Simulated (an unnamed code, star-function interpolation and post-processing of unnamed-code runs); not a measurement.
# Holes left on defect levels in diamond after a bake, and the equivalent storage time

## What is wanted

A charge-trap layer is usually qualified by a short, hot bake, because nobody can wait out the storage life. Two numbers are needed: the share of the trapped holes that survives the bake, and the storage time at a lower temperature that would empty the same traps. The case here is a model layer of diamond (space group Fd-3m) with equal numbers of holes on seven defect levels, baked for one hour at 623 K and stored at 358 K.

Only thermal emission to the valence band is counted. That is enough to rank the traps and to compare two anneals. It is not enough for a device lifetime, since tunnelling out of the layer, field-assisted emission and retrapping are left out.

## From detailed balance to a demarcation energy

Energies are measured upward from the valence edge. In equilibrium, a trap captures holes as often as it emits them. With $f_h$ the probability that it holds a hole and $p$ the density of free holes,

$$e\,f_h=\sigma_c v_{\rm th}\,p\,(1-f_h).$$

For a non-degenerate hole gas $p=N e^{-E_F/k_BT}$. With a degeneracy ratio of one, $f_h/(1-f_h)=e^{(E_t-E_F)/k_BT}$. The Fermi energy cancels:

$$e=\nu\,e^{-E_t/k_BT},\qquad \nu=\sigma_c v_{\rm th}N.$$

A parabolic band of mass $m^*$ gives

$$N=\frac{1}{2\pi^2}\left(\frac{2m^*}{\hbar^2}\right)^{3/2}\int_0^\infty\sqrt{\varepsilon}\,e^{-\varepsilon/k_BT}d\varepsilon=2\left(\frac{2\pi m^*k_BT}{h^2}\right)^{3/2},$$

because the integral equals $\tfrac{\sqrt\pi}{2}(k_BT)^{3/2}$. The root-mean-square speed $v_{\rm th}=\sqrt{3k_BT/m^*}$ stands for the thermal velocity. With $\sigma_c$ constant, $\nu\propto T^{1/2}T^{3/2}=T^2$.

Without retrapping, the hole survives a time $t$ with probability

$$S(E)=\exp\left(-\nu t\,e^{-E/k_BT}\right)=\exp\left(-e^{-u}\right),\qquad u=\frac{E-E_d}{k_BT},\qquad E_d=k_BT\ln(\nu t).$$

This rises from zero to one within a few $k_BT$ around $E_d$. Its centre of gravity follows with $w=e^{-u}$:

$$\int_{-\infty}^{\infty}u\,\frac{dS}{du}\,du=-\int_0^\infty \ln w\;e^{-w}dw=\gamma=0.577.$$

The better place for a sharp step is therefore $E_d'=E_d+\gamma k_BT$. The variance of the step is $\tfrac{\pi^2}{6}(k_BT)^2$.

Disorder spreads each level into a Gaussian $g(E)$ of width $\sigma$. The share deeper than $E$ is

$$Q(E)=\int_E^\infty g\,dE'=\tfrac12\,{\rm erfc}\left[\frac{E-E_t}{\sqrt2\,\sigma}\right].$$

Integration by parts and an expansion of $Q$ about $E_d'$ give the surviving share of one level:

$$\int gS\,dE=\int Q\,\frac{dS}{dE}\,dE\approx Q(E_d')-\frac{\pi^2}{12}(k_BT)^2g'(E_d').$$

The linear term vanishes by the choice of $E_d'$. The sharp step keeps only the first term.

## Data

| quantity | symbol | value | unit | origin |
| --- | --- | --- | --- | --- |
| band gap at this level | $E_g$ | 4.020 | eV | computed [1] |
| band gap | $E_g^{\rm exp}$ | 5.47 | eV | measured [2] |
| density-of-states mass of holes | $m^*$ | 0.974 | m₀ | computed [3] |
| capture cross-section | $\sigma_c$ | 1×10⁻¹⁵ | cm² | assumed, of atomic size |
| Gaussian spread of each level in a disordered layer | $\sigma$ | 0.16 | eV | chosen condition |
| temperature | $T$ | 623 | K | chosen condition |
| time | $t$ | 3600 | s | chosen condition |
| temperature of storage | $T_2$ | 358 | K | chosen condition |

[1] Computed: unnamed code, plane-wave PAW DFT, PBEsol; total energies of defect supercells, corrected by the Ewald point-charge term and potential alignment at far atoms.

[2] Measured: "Enhanced Electron Emission Performance and Air‐Surface Stability in ScO‐Terminated Diamond for Thermionic Energy Converters" (2024, PubMed Central 11600692); Literature experimental gap used as input, no source or temperature given; indirect gap of diamond.

[3] Computed: star-function interpolation and post-processing of unnamed-code runs, DFT r2SCAN, scalar-relativistic, plane waves, PAW; PAW set soft_1.

Constants: $k_B$ = 8.6173×10⁻⁵ eV/K; $m_0$ = 9.1094×10⁻³¹ kg; $k_B$ = 1.3806×10⁻²³ J/K; $h$ = 6.6261×10⁻³⁴ J s.

Starting structures of one or more of the runs came from the Crystallography Open Database. The seven levels below are a selection, spaced over the range of depths from a larger computed set.

Equilibrium levels and their depth E_t from the valence edge (computed: unnamed code, plane-wave PAW DFT, PBEsol; total energies of defect supercells, corrected by the Ewald point-charge term and potential alignment at far atoms):

| defect | level | sites in the cell | E_t (eV) |
| --- | --- | --- | --- |
| Al_C | (0/−1) | 128 | 0.772 |
| Ni_C | (+1/0) | 128 | 1.095 |
| B_i | (+1/0) | 128 | 1.158 |
| Zn_C | (0/−1) | 128 | 1.486 |
| Mg_i | (+2/+1) | 128 | 1.758 |
| Pt_C | (+1/0) | 128 | 1.960 |
| Ta_C | (+1/0) | 128 | 2.221 |

## Working

The thermal energy at the bake is

$$k_BT=8.6173\times10^{-5}\times623=0.05369\ {\rm eV}.$$

The thermal velocity, with 100 cm to the metre, is

$$v_{\rm th}=100\sqrt{\frac{3\times1.3806\times10^{-23}\times623}{0.974\times9.1094\times10^{-31}}}=100\sqrt{\frac{2.580\times10^{-20}}{8.873\times10^{-31}}}=1.71\times10^{7}\ {\rm cm/s}.$$

The effective density of states, with $10^{-6}$ converting m⁻³ to cm⁻³, is

$$N=2\left[\frac{4.795\times10^{-50}}{(6.6261\times10^{-34})^2}\right]^{3/2}\times10^{-6}=7.22\times10^{19}\ {\rm cm^{-3}},$$

where the numerator is $2\pi m^*k_BT$ in SI units. The attempt frequency follows:

$$\nu=1\times10^{-15}\times1.71\times10^{7}\times7.22\times10^{19}=1.23\times10^{12}\ {\rm s^{-1}}.$$

The two positions of the step are

$$E_d=0.05369\,\ln(1.23\times10^{12}\times3600)=1.934\ {\rm eV},$$

$$E_d'=1.934+0.577\times0.05369=1.965\ {\rm eV}.$$

Putting each into $Q(E)$ with $\sigma=0.16$ eV gives the share left on each level.

Share left on each level by the sharp step (½ erfc[(E − E_t)/√2σ]):

| E_t (eV) | step at E_d | step at E_d′ |
| --- | --- | --- |
| 0.772 | 0 | 0 |
| 1.095 | 0 | 0 |
| 1.158 | 0 | 0 |
| 1.486 | 0.003 | 0.001 |
| 1.758 | 0.136 | 0.098 |
| 1.960 | 0.565 | 0.488 |
| 2.221 | 0.964 | 0.945 |

The mean of each column is the share of the whole charge: $f=0.238$ for the step at $E_d$ and $f'=0.219$ for the step at $E_d'$.

Since $dE_d'/d\ln t=k_BT$ at fixed temperature, the loss per decade of time is

$$s_{10}=100\,\ln10\;k_BT\,\bar g(E_d')=7.6\ \%\ \text{of the initial charge}.$$

Here $\bar g$ is the mean of the seven normalised Gaussians, evaluated at 1.965 eV.

For the storage time, the demarcation energy is held fixed while the temperature changes:

$$t_2=\frac{e^{E_d/k_BT_2}}{\nu\,(T_2/T)^2}=\frac{\exp\left[1.934/(8.6173\times10^{-5}\times358)\right]}{1.23\times10^{12}\times0.3302}=\frac{1.683\times10^{27}}{4.062\times10^{11}}=4.1\times10^{15}\ {\rm s}.$$

| step | symbol | value | unit |
| --- | --- | --- | --- |
| thermal energy | $k_BT$ | 0.05369 | eV |
| thermal velocity | $v_{\rm th}$ | 1.71×10⁷ | cm/s |
| effective density of states | $N$ | 7.22×10¹⁹ | cm⁻³ |
| attempt frequency | $\nu$ | 1.23×10¹² | 1/s |
| demarcation energy | $E_d$ | 1.934 | eV |
| with Euler's shift | $E_d'$ | 1.965 | eV |
| share left, step at E_d | $f$ | 0.238 | – |
| share left, step at E_d′ | $f'$ | 0.219 | – |
| loss a decade of time | $s_{10}$ | 7.6 | % of the initial charge |
| time at T₂ that empties the same traps | $t_2$ | 4.1×10¹⁵ | s |

## Check of the step

The reference is a numerical integral of each Gaussian times $S(E)$, averaged over the levels. It uses the same depths, spread and $\nu$, so it tests the sharp step and nothing else.

| quantity | estimate | reference | unit | estimate less reference |
| --- | --- | --- | --- | --- |
| share left: step at E_d against the full integral | 0.238 | 0.220 (a) | – | +0.018 |
| share left: step at E_d′ | 0.219 | 0.220 (a) | – | −0.0010 |

(a) Numerical integral of each Gaussian times exp(−νt e^(−E/kT)), averaged over the levels.

The step at $E_d$ keeps 0.018 too much. The derivation shows why: the step sits $\gamma k_BT$ too low, about a quarter of the energy swept in a decade of time, and a quarter of $s_{10}$ is about 2 %.

The step at $E_d'$ falls only 0.0010 below the integral. Part of this closeness is cancellation. The neglected curvature term reaches about 0.02 on a single level, and it has opposite signs for levels above and below $E_d'$.

## Answer and its doubt

In this model 22 % of the holes remain, almost all of them on Ta_C, Pt_C and Mg_i. The bake stands for $4.1\times10^{15}$ s at 358 K, of the order of a hundred million years. A ten-year life is about seven decades shorter, so this bake is far harsher than such a life requires. Over the longer time, the omitted loss paths could easily dominate.

**Depths.** These are the main doubt in the share. The computed gap is 1.45 eV below the measured indirect gap. If all of the missing part lay between the valence edge and the levels, even the shallowest trap would move to about where the deepest now stands, and nearly all the charge would stay. A common deepening of only 0.1 eV raises the share by about 0.06. The 22 % therefore describes these levels at the PBEsol level of theory, not a real diamond layer.

**Cross-section.** A tenfold larger $\sigma_c$ costs roughly another $s_{10}$ of the charge. A common value is also crude. Zn_C (0/−1) captures its hole while negative and attracts it, whereas Mg_i (+2/+1) captures while already positive and repels it. The retention of Mg_i is thus probably understated relative to the others.

**Storage time.** The trap depths do not enter $t_2$. It varies as $\nu^{T/T_2-1}$, so a tenfold change in $\sigma_c$ changes it five- or sixfold. Matching $E_d'$ instead of $E_d$ multiplies it by $e^{\gamma(T/T_2-1)}$, about 1.5. The equivalence holds for traps at the demarcation energy; a deeper level taken alone would need a longer storage for the same loss, a shallower one a shorter storage.

## What would do better

The first need is a set of levels from a method that reproduces the gap, such as a suitable hybrid functional, with a check in larger supercells. The second is a capture cross-section for each defect, including any capture barrier, which would add to the emission depth. The defect populations and the spread $\sigma$ should come from the actual layer.

## A neighbouring quantity

The same law gives the discharge current at constant temperature. If every emitted hole is collected, current multiplied by time is proportional to the density of trap depths at the demarcation energy. Plotted against the logarithm of time, it would show whether the levels and their spread are as assumed. Curves taken at two temperatures would test $\nu$, because they should coincide in depth only when the attempt frequency is right.

Measured cost of this study's runs, whether or not they are used above (unnamed code), on shared hosts:

| run | level | formula | atoms | charge | k-mesh | cutoff | dense mesh | hardware | runs | wall time |
| --- | --- | --- | --- | --- | --- | --- | --- | --- | --- | --- |
| relaxation of atoms | PBEsol | various | 128 to 129 | -2 to +1 | 1×1×1 | 420 eV | – | 4 threads of Arm Neoverse V1 | 21 | 87 s to 6.4 min each |
| relaxation of atoms | PBEsol, spin-polarised | various | 128 to 129 | -2 to +2 | 1×1×1 | 420 eV | – | 4 threads of Arm Neoverse V1 | 29 | 3.3 to 19 min each |
| SCF, from a saved state | PBEsol | various | 128 to 129 | -2 to +1 | 2×2×2 | 420 eV | – | 4 threads of Arm Neoverse V1 | 28 | 87 s to 2.9 min each |
| SCF, from a saved state | PBEsol, spin-polarised | various | 128 to 129 | 0 | 2×2×2 | 420 eV | – | 4 threads of Arm Neoverse V1 | 26 | 3.5 to 7.5 min each |
| SCF and fields at the nuclei, from a saved state | PBEsol, spin-polarised | various | 128 to 129 | -2 to +2 | 2×2×2 | 420 eV | – | 4 threads of Arm Neoverse V1 | 28 | 3.5 to 7 min each |
| SCF and bands | PBEsol | C | 2 | 0 | 8×8×8 | 420 eV | – | 4 threads of Arm Neoverse V1 | 11 | 0.62 to 0.79 s each |
| place-levels (post-processing) | PBEsol | various | 128 to 129 | 0 | – | – | – | 4 threads of Arm Neoverse V1 | 11 | 0.53 to 1.1 s each |
| relaxation of atoms and bands | PBEsol | C | 2 | 0 | 4×4×4 | 420 eV | – | 4 threads of Arm Neoverse V1 | 10 | 0.6 to 0.76 s each |
| relaxation of atoms | PBEsol | various | 128 to 129 | -1 to +2 | 1×1×1 | 420 eV | – | 4 threads of Arm Neoverse V2 | 7 | 97 s to 5.1 min each |
| relaxation of atoms | PBEsol, spin-polarised | various | 128 to 129 | -1 to +1 | 1×1×1 | 420 eV | – | 4 threads of Arm Neoverse V2 | 8 | 2.6 to 8.2 min each |
| relaxation of atoms and bands | PBEsol | C | 2 | 0 | 4×4×4 | 420 eV | – | 4 threads of Arm Neoverse V2 | 4 | 0.5 to 0.66 s each |
| SCF, from a saved state | PBEsol | various | 128 to 129 | -1 to +2 | 2×2×2 | 420 eV | – | 4 threads of Arm Neoverse V2 | 11 | 73 s to 2.1 min each |
| SCF and fields at the nuclei, from a saved state | PBEsol, spin-polarised | various | 128 to 129 | -1 to +1 | 2×2×2 | 420 eV | – | 4 threads of Arm Neoverse V2 | 8 | 3.6 to 4.4 min each |
| SCF and bands | PBEsol | C | 2 | 0 | 8×8×8 | 420 eV | – | 4 threads of Arm Neoverse V2 | 4 | 0.48 to 0.56 s each |
| place-levels (post-processing) | PBEsol | various | 128 to 129 | 0 | – | – | – | 4 threads of Arm Neoverse V2 | 4 | 0.42 to 0.77 s each |
| relaxation of atoms | PBEsol, spin-polarised | AsC126 | 127 | -2 to +1 | 1×1×1 | 420 eV | – | 4 threads of Intel Xeon Platinum 8175M at 2.50GHz (Skylake/Cascade Lake) | 4 | 4.2 to 7.6 min each |
| relaxation of atoms | PBEsol | AsC126 | 127 | -1 to +1 | 1×1×1 | 420 eV | – | 4 threads of Intel Xeon Platinum 8175M at 2.50GHz (Skylake/Cascade Lake) | 2 | 2.1 to 3.5 min each |
| relaxation of atoms and bands | PBEsol | C | 2 | 0 | 4×4×4 | 420 eV | – | 4 threads of Intel Xeon Platinum 8175M at 2.50GHz (Skylake/Cascade Lake) | 1 | 1.3 s |
| SCF and fields at the nuclei, from a saved state | PBEsol, spin-polarised | AsC126 | 127 | -2 to +1 | 2×2×2 | 420 eV | – | 4 threads of Intel Xeon Platinum 8175M at 2.50GHz (Skylake/Cascade Lake) | 4 | 3 to 5.3 min each |
| SCF, from a saved state | PBEsol, spin-polarised | AsC126 | 127 | 0 | 2×2×2 | 420 eV | – | 4 threads of Intel Xeon Platinum 8175M at 2.50GHz (Skylake/Cascade Lake) | 5 | 2.7 to 4.5 min each |
| SCF, from a saved state | PBEsol | AsC126 | 127 | -1 to +1 | 2×2×2 | 420 eV | – | 4 threads of Intel Xeon Platinum 8175M at 2.50GHz (Skylake/Cascade Lake) | 2 | 2.1 to 2.2 min each |
| SCF and bands | PBEsol | C | 2 | 0 | 8×8×8 | 420 eV | – | 4 threads of Intel Xeon Platinum 8175M at 2.50GHz (Skylake/Cascade Lake) | 1 | 1 s |
| place-levels (post-processing) | PBEsol | AsC126 | 127 | 0 | – | – | – | 4 threads of Intel Xeon Platinum 8175M at 2.50GHz (Skylake/Cascade Lake) | 1 | 2.3 s |
| SCF | r2SCAN | C | 128 | 0 | 2×2×2 | 500 eV | – | 4 threads of Intel Xeon Platinum 8175M at 2.50GHz (Skylake/Cascade Lake) | 1 | 35 s |
| SCF and bands | r2SCAN | C | 2 | 0 | 13×13×13 | 500 eV | – | 4 threads of Intel Xeon Platinum 8175M at 2.50GHz (Skylake/Cascade Lake) | 1 | 2.6 s |
| SCF, from a saved state | PBEsol, spin-polarised | ScC127; AlSiC126 | 128 | 0 | 2×2×2 | 420 eV | – | 4 threads of Arm Neoverse V2 | 6 | 3 to 4.4 min each |
| cell relaxation | PBEsol | C | 2 | 0 | 13×13×13 | 420 eV | – | 4 threads of Arm Neoverse V1 | 1 | 1.3 s |
| DFPT phonons | PBEsol | C | 2 | 0 | 11×11×11 | 420 eV | – | 4 threads of Arm Neoverse V1 | 1 | 5.4 s |
| SCF | PBEsol | C | 2 to 128 | 0 | 1×1×1 to 13×13×13 | 420 eV | – | 4 threads of Arm Neoverse V1 | 2 | 0.29 to 5.6 s each |
| SCF | r2SCAN | C | 128 | 0 | 2×2×2 | 500 eV | – | 4 threads of Arm Neoverse V1 | 1 | 31 s |
| SCF and bands | r2SCAN | C | 2 | 0 | 13×13×13 | 500 eV | – | 4 threads of Arm Neoverse V1 | 1 | 1.5 s |
| cell relaxation | PBEsol | various | 1 to 12 | 0 | 7×7×7 to 17×17×17 | 420 eV | – | 2 threads of Arm Neoverse V2 | 14 | 1.6 to 45 s each |
| cell relaxation | PBEsol, spin-polarised | Ni | 1 | 0 | 19×19×19 | 420 eV | – | 2 threads of Arm Neoverse V2 | 1 | 19 s |
| cell relaxation | r2SCAN | C | 2 | 0 | 8×8×8 | 500 eV | – | 4 threads of Intel Xeon Platinum 8559C (Emerald Rapids) | 2 | 0.63 to 0.84 s each |
| SCF | r2SCAN | C | 2 | 0 | 8×8×8 | 500 eV | – | 4 threads of Intel Xeon Platinum 8559C (Emerald Rapids) | 1 | 0.32 s |
| SCF, dense-mesh levels and bands, from a saved state | r2SCAN | C | 2 | 0 | 8×8×8 | 500 eV | 16×16×16 | 4 threads of Intel Xeon Platinum 8559C (Emerald Rapids) | 1 | 0.52 s |
| relaxation of atoms | PBEsol | N; H | 2 | 0 | 1×1×1 | 420 eV | – | 2 threads of Arm Neoverse V2 | 2 | 4.5 to 9.5 s each |

Each time is that of one step. Some steps read the files of earlier runs, which need not all be listed here.
